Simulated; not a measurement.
**GaSb (F-43m): modes against uniaxial strain along [001]**

Aim: how do the optical modes of GaSb (F-43m) shift and split under this strain?

Main program and level: unnamed code; DFT PBEsol, scalar-relativistic, plane waves, PAW; PAW set soft_1.

This is a report of a sequence of runs, with most program output left out.

The database entry behind the starting cell differs from later determinations by our own check (about 0.4 % long), so it need not match the best structure at ambient conditions.

**1. The starting structure**

Symmetry: F-43m, No. 216, cubic system. The conventional cell has a = 6.118 Å, b = 6.118 Å, c = 6.118 Å, α = 90.00°, β = 90.00°, γ = 90.00°. Nearest to Ga lie 4 Sb at 2.65 Å. Nearest to Sb lie 4 Ga at 2.65 Å. Farther neighbours are not listed.

As a file:

```cif
data_structure
_symmetry_space_group_name_H-M 'F-43m'
_symmetry_Int_Tables_number 216
_cell_length_a 6.1180
_cell_length_b 6.1180
_cell_length_c 6.1180
_cell_angle_alpha 90.000
_cell_angle_beta 90.000
_cell_angle_gamma 90.000
_cell_volume 229.00
loop_
_atom_site_label
_atom_site_type_symbol
_atom_site_symmetry_multiplicity
_atom_site_Wyckoff_symbol
_atom_site_fract_x
_atom_site_fract_y
_atom_site_fract_z
_atom_site_occupancy
Ga1 Ga 4 a 0.00000 0.00000 0.00000 1
Sb1 Sb 4 c 0.25000 0.25000 0.25000 1
```

**2. Relaxation**

Harmonic phonons are second derivatives at a point where the forces vanish, and they are wanted at zero stress, so atoms and cell are relaxed first.

Contents of input.yaml:

```yaml
crystal:
  lattice:
    - [0.0, 3.059, 3.059]
    - [3.059, 0.0, 3.059]
    - [3.059, 3.059, 0.0]
  atoms:
    - { symbol: Ga, position: [0.0, 0.0, 0.0] }
    - { symbol: Sb, position: [0.75, 0.75, 0.75] }
kpoints:
  mp_grid: { grid: [12, 12, 12] }
hamiltonian:
  xc: pbesol
  pseudopotentials: { kind: paw, paw: { folder: soft_1 }, xc_functional: pbe }
scf:
  occupations: { method: gaussian, width: 0.1 }
output:
  forces: true
  stress: true
  eigenvalues: true
  write_density: true
  write_potential: true
  elf: true
  volumetric_format: npy
relax:
  adjacent_minimum: "off"
  f_tol: 0.005
  max_steps: 80
  cell: { stress_tol: 0.05 }
```

Launch:

```sh
> dft run input.yaml --threads 4 --pin off --max-ram 10240MiB --backend cpu --events-out ev --progress --plain --runs-dir out
```

The job ended after 8 s (4 threads of Intel Xeon at 2.60GHz (Ice Lake), shared host; peak memory 0.51 GiB; 29 s of CPU time).

Relaxation path:

```
step  energy less that of the first step (eV)  largest force component (eV/Å)  pressure (GPa)  volume (Å³)
   1                                   0.0000                          0.0000           -0.16        57.25
   2                                  -0.0001                          0.0000            0.05        57.02
  3*                                  -0.0001                          0.0000            0.05        57.02
```

Relaxation steps marked * repeat the geometry before them on a plane-wave basis chosen anew for their cell, so energy and pressure can jump there.

The run keeps the 24 symmetry operations that it works with, so distortions that break them were not tested.

```
conventional cell, symmetrised  before  after  change
                         a (Å)   6.118  6.110  -0.1 %
                         b (Å)   6.118  6.110  -0.1 %
                         c (Å)   6.118  6.110  -0.1 %
              volume (Å³/atom)   28.62  28.51  -0.4 %
```

Final coordinates:

```
Ga Sb
1.0
     0.00000    3.05488    3.05488
     3.05488    0.00000    3.05488
     3.05488    3.05488    0.00000
Ga Sb
1 1
Direct
  0.00000 0.00000 0.00000
  0.75000 0.75000 0.75000
```

Numbers from this step:

```
pressure          : 0.04935 GPa
volume per atom   : 28.51 Å³
gap on the k-mesh : 0 eV
```

Electrostatic potential energy in the ac plane of a cell with a along [110], b along [-110] and c along [001] of the cube at fractional y = 0.000, with atoms of Ga and Sb within 0.2 Å of it. With pseudopotentials it is smooth inside the atoms' cores, unlike the true potential.

Ten even steps from '0' (-32 eV) to '9' (24 eV), each cell a mean:
```
985677777569985677777569
755777777656755777777656
567777777766567777777766
777777777777777777777777
777777777777777777777777
777777777777777777777777
777777777777777777777777
777777777777777777777777
777766667777777766667777
777642235777777642235777
777510003677777510003677
776300001577776300001577
666400002666666400002666
556530014655556530014655
965664456658965664456658
995677776579995677776579
```
Columns run along a (8.6 Å; values clipped at the 3rd and 97th percentile), rows up along c (6.1 Å), edges of the conventional cell, whose origin can differ from the input's. Atoms in or near the plane, at fractional coordinates: Ga at (0.50, 0.00), Ga at (0.00, 0.00), Sb at (0.75, 0.25), Sb at (0.25, 0.25).

ELF in the ac plane of a cell with a along [110], b along [-110] and c along [001] of the cube at fractional y = 0.000, with atoms of Ga and Sb within 0.2 Å of it. It is the smooth field of the valence electrons, not physical close to the nuclei.

Ten even steps from '_' (0.01) to '@' (0.64), each cell a mean:
```
__..--==++======++==--____..--==++======++==--__
::--==--::......--====--::--==--::......--====--
======::..______..--==========::..______..--====
====::..__________::--======::..__________::--==
::....______________..::::....______________..::
________________________________________________
________....::..________________....::..________
______::==++++==--..__________::==++++==--..____
____::++########**--..______::++########**--..__
__..++##**++++**##**--____..++##**++++**##**--__
..--****==::..--**##++::..--****==::..--**##++::
--**%%**--____..++####==--**%%**--____..++####==
++##@@##--..__::++@@%%++++##@@##--..__::++@@%%++
==++%%@@**----++%%@@**====++%%@@**----++%%@@**==
..--++@@@@##**%%@@##==::..--++@@@@##**%%@@##==::
....==##%%####%%%%++::__....==##%%####%%%%++::__
```
Columns run along a (8.6 Å), rows up along c (6.1 Å), edges of the conventional cell, whose origin can differ from the input's. Atoms in or near the plane, at fractional coordinates: Ga at (0.50, 0.00), Ga at (0.00, 0.00), Sb at (0.75, 0.25), Sb at (0.25, 0.25).

Valence density in the ac plane of a cell with a along [110], b along [-110] and c along [001] of the cube at fractional y = 0.000, with atoms of Ga and Sb within 0.2 Å of it. It is the smooth field of the valence electrons, not physical close to the nuclei.

Ten steps, logarithmic in the rise over the least value, from '0' (0 e/Å³) to '9' (33 e/Å³), each cell a mean:
```
852000000137852000000137
321000000013321000000013
110000000001110000000001
000000000000000000000000
000000000000000000000000
000000000000000000000000
000000000000000000000000
000000000000000000000000
000001110000000001110000
000012321000000012321000
000135642100000135642100
001257863100001257863100
011247763110011247763110
211124432111211124432111
631111111125631111111125
962100001148962100001148
```
Columns run along a (8.6 Å), rows up along c (6.1 Å), edges of the conventional cell, whose origin can differ from the input's. Atoms in or near the plane, at fractional coordinates: Ga at (0.50, 0.00), Ga at (0.00, 0.00), Sb at (0.75, 0.25), Sb at (0.25, 0.25).

In this step the volume went from 28.62 to 28.51 Å³/atom.

**3. Tight relaxation**

At this level the gap closes at Γ, and partly filled states there would soften the modes. So, after a tight relaxation on a Γ-centred mesh that is not shown, the volume is relaxed again on 12×12×12 points shifted off Γ, the mesh of all runs that follow.

Contents of input.yaml:

```yaml
crystal:
  lattice:
    - [0.0, 3.0559941287, 3.0559941287]
    - [3.0559941287, 0.0, 3.0559941287]
    - [3.0559941287, 3.0559941287, 0.0]
  atoms:
    - { symbol: Ga, position: [0.0, 0.0, 0.0] }
    - { symbol: Sb, position: [0.75, 0.75, 0.75] }
kpoints:
  mp_grid: { grid: [12, 12, 12], shift: [0.5, 0.5, 0.5] }
hamiltonian:
  xc: pbesol
  pseudopotentials: { kind: paw, paw: { folder: soft_1 }, xc_functional: pbe }
scf:
  occupations: { method: gaussian, width: 0.015 }
output:
  forces: true
  stress: true
  eigenvalues: true
relax:
  adjacent_minimum: "off"
  f_tol: 0.001
  max_steps: 60
  cell: { stress_tol: 0.01, fix: [shape] }
```

The job ended after 15 s (4 threads; peak memory 0.59 GiB).

Little changed from the start: no atom moved by 0.005 Å and no cell edge by 0.1 %.

This step gave:

* pressure: -1.37e-4 GPa
* gap on the k-mesh: 0.4024 eV
* volume per atom: 28.53 Å³

The largest force component left is 0.0083 meV/Å and the pressure is 0.000 GPa, within the tolerances set. The cell now holds 28.53 Å³/atom.

**4. Zone-centre response at rest**

The force constants come from the linear response of the density to a displacement.

The modes at rest are the reference of the series.

input.yaml, the sections that differ from step 3:

```yaml
crystal:
  lattice:
    - [0.0, 3.055790884, 3.055790884]
    - [3.055790884, 0.0, 3.055790884]
    - [3.055790884, 3.055790884, 0.0]
  atoms:
    - { symbol: Ga, position: [1.60954e-05, 1.60954e-05, 1.60954e-05] }
    - { symbol: Sb, position: [0.7499839046, 0.7499839046, 0.7499839046] }
output:
  eigenvalues: true
phonons:
  method: dfpt
# kpoints, hamiltonian, scf: as in step 3
# relax: removed
```

Wall time 30 s (4 threads); peak memory 1.6 GiB; 1.8 min of CPU time.

This step gave:

```
sum-rule residual before enforcement                    : 2.37e-4 eV/Å²
highest optical mode at the zone centre (no LO-TO term) : 220.5 cm⁻¹
lowest optical zone-centre mode                         : 220.5 cm⁻¹
```

Patterns of degenerate modes are one choice out of their space. Modes at Γ, with each element's share of the kinetic energy:

```
mode  frequency (cm⁻¹)  Ga %  Sb %
   1               0.0    36    64
   2               0.0    36    64
   3               0.0    36    64
   4             220.5    64    36
   5             220.5    64    36
   6             220.5    64    36
```

Displacements in mode 6 (220.5 cm⁻¹), the largest set to 1:
```
Ga1  1.00  1.00  1.00
Sb2 -0.57 -0.57 -0.57
```

Before it was imposed, the acoustic sum rule was missed by 2.4e-4 eV/Å². Small misses are needed for a sound result but don't prove that mesh and cutoff are converged. The lowest optical mode is real, 220 cm⁻¹.

**5. A member of the series: uniaxial strain of +4 % along [001]**

The cell takes a uniaxial strain of +4 % along [001]. The strained length and the angles are held, while the rest of the cell and the atoms relax.

input.yaml, the sections that differ from step 4:

```yaml
crystal:
  lattice:
    - [0.0, 3.0288240876, 3.1780225193]
    - [3.0288240876, 0.0, 3.1780225193]
    - [3.0288240876, 3.0288240876, 0.0]
  atoms:
    - { symbol: Ga, position: [2.48206e-05, 2.48206e-05, 3.6038e-06] }
    - { symbol: Sb, position: [0.7499751794, 0.7499751794, 0.7499963962] }
  conventional_axes: [[-1, 1, 1], [1, -1, 1], [1, 1, -1]]
output:
  forces: true
  stress: true
  eigenvalues: true
relax:
  adjacent_minimum: "off"
  f_tol: 0.001
  max_steps: 60
  cell: { stress_tol: 0.01, fix: [c, angles] }
# kpoints, hamiltonian, scf: as in step 4
# phonons: removed
```

Run time: 34 s. Hardware: 4 threads; peak memory 0.87 GiB.

Step by step:

```
step  energy less that of the first step (eV)  largest force component (eV/Å)  pressure (GPa)  volume (Å³)
   1                                   0.0000                          0.0005           -1.07        58.31
   2                                  -0.0003                          0.0004           -0.73        57.89
   3                                  -0.0003                          0.0000           -0.81        57.99
  4*                                  -0.0003                          0.0000           -0.81        57.99
```

Relaxation steps marked * repeat the geometry before them on a plane-wave basis chosen anew for their cell, so energy and pressure can jump there.

Forces are held to the 2 operations that the run works with; a distortion that breaks them can't arise in this run.

```
conventional cell, symmetrised  before  after  change
                         a (Å)   4.283  4.272  -0.3 %
                         b (Å)   4.283  4.272  -0.3 %
                         c (Å)   6.356  6.356  -0.0 %
              volume (Å³/atom)   29.15  29.00  -0.5 %
```

Final coordinates:

```xyz
2
Lattice="0.0000 3.0206 3.1780 3.0206 0.0000 3.1780 3.0206 3.0206 0.0000" Properties=species:S:1:pos:R:3 pbc="T T T"
Ga    0.0001    0.0001    0.0002
Sb    4.5308    4.5308    4.7669
```

This step gave:

```yaml
pressure: -0.8134 GPa
gap_on_the_k_mesh: 0.2291 eV
volume_per_atom: 29.00 Å³
```

The largest force component left is 0.038 meV/Å.

**6. Zone-centre modes of the member: uniaxial strain of +4 % along [001]**

The zone-centre modes follow for uniaxial strain of +4 % along [001].

input.yaml, the sections that differ from step 5:

```yaml
crystal:
  lattice:
    - [0.0, 3.0205615897, 3.1780225193]
    - [3.0205615897, 0.0, 3.1780225193]
    - [3.0205615897, 3.0205615897, 0.0]
  atoms:
    - { symbol: Ga, position: [2.88413e-05, 2.88413e-05, -1.8776e-06] }
    - { symbol: Sb, position: [0.7499711587, 0.7499711587, 0.7500018776] }
output:
  eigenvalues: true
phonons:
  method: dfpt
# kpoints, hamiltonian, scf: as in step 5
# relax: removed
```

It took 81 s on 4 threads; peak memory 2.7 GiB.

This step gave:

| Quantity | Value |
| --- | --- |
| sum-rule residual before enforcement | 2.97e-4 eV/Å² |
| highest optical mode at the zone centre (no LO-TO term) | 216.5 cm⁻¹ |
| lowest optical zone-centre mode | 214.6 cm⁻¹ |

Patterns of degenerate modes are one choice out of their space. The modes at Γ (shares of kinetic energy by element, %):

```
mode  frequency (cm⁻¹)  Ga %  Sb %
   1               0.0    36    64
   2               0.0    36    64
   3               0.0    36    64
   4             214.6    64    36
   5             214.7    64    36
   6             216.5    64    36
```

Without the LO-TO term the lowest optical mode is real, 215 cm⁻¹, and the highest lies at 216.5 cm⁻¹.

**7. A member of the series: uniaxial strain of -4 % along [001]**

The cell takes a uniaxial strain of -4 % along [001]. The strained length and the angles are held, while the rest of the cell and the atoms relax.

input.yaml, the sections that differ from step 6:

```yaml
crystal:
  lattice:
    - [0.0, 3.0861696015, 2.9335592488]
    - [3.0861696015, 0.0, 2.9335592488]
    - [3.0861696015, 3.0861696015, 0.0]
  atoms:
    - { symbol: Ga, position: [9.9622e-06, 9.9622e-06, 2.43563e-05] }
    - { symbol: Sb, position: [0.7499900378, 0.7499900378, 0.7499756437] }
  conventional_axes: [[-1, 1, 1], [1, -1, 1], [1, 1, -1]]
output:
  forces: true
  stress: true
  eigenvalues: true
relax:
  adjacent_minimum: "off"
  f_tol: 0.001
  max_steps: 60
  cell: { stress_tol: 0.01, fix: [c, angles] }
# kpoints, hamiltonian, scf: as in step 6
# phonons: removed
```

Wall time 32 s (4 threads); peak memory 0.85 GiB.

(Part 1 of 2 ends here.)

[Logs are printed without paths, hosts, clocks, repeated set-up lines and the standing remarks that a program may print on its own settings, such as how far it seeks lower states.]

[Hosts, paths, dates, database ids (printed as entryN), source tags and the programs' standing remarks are cut or masked in the printed files.]
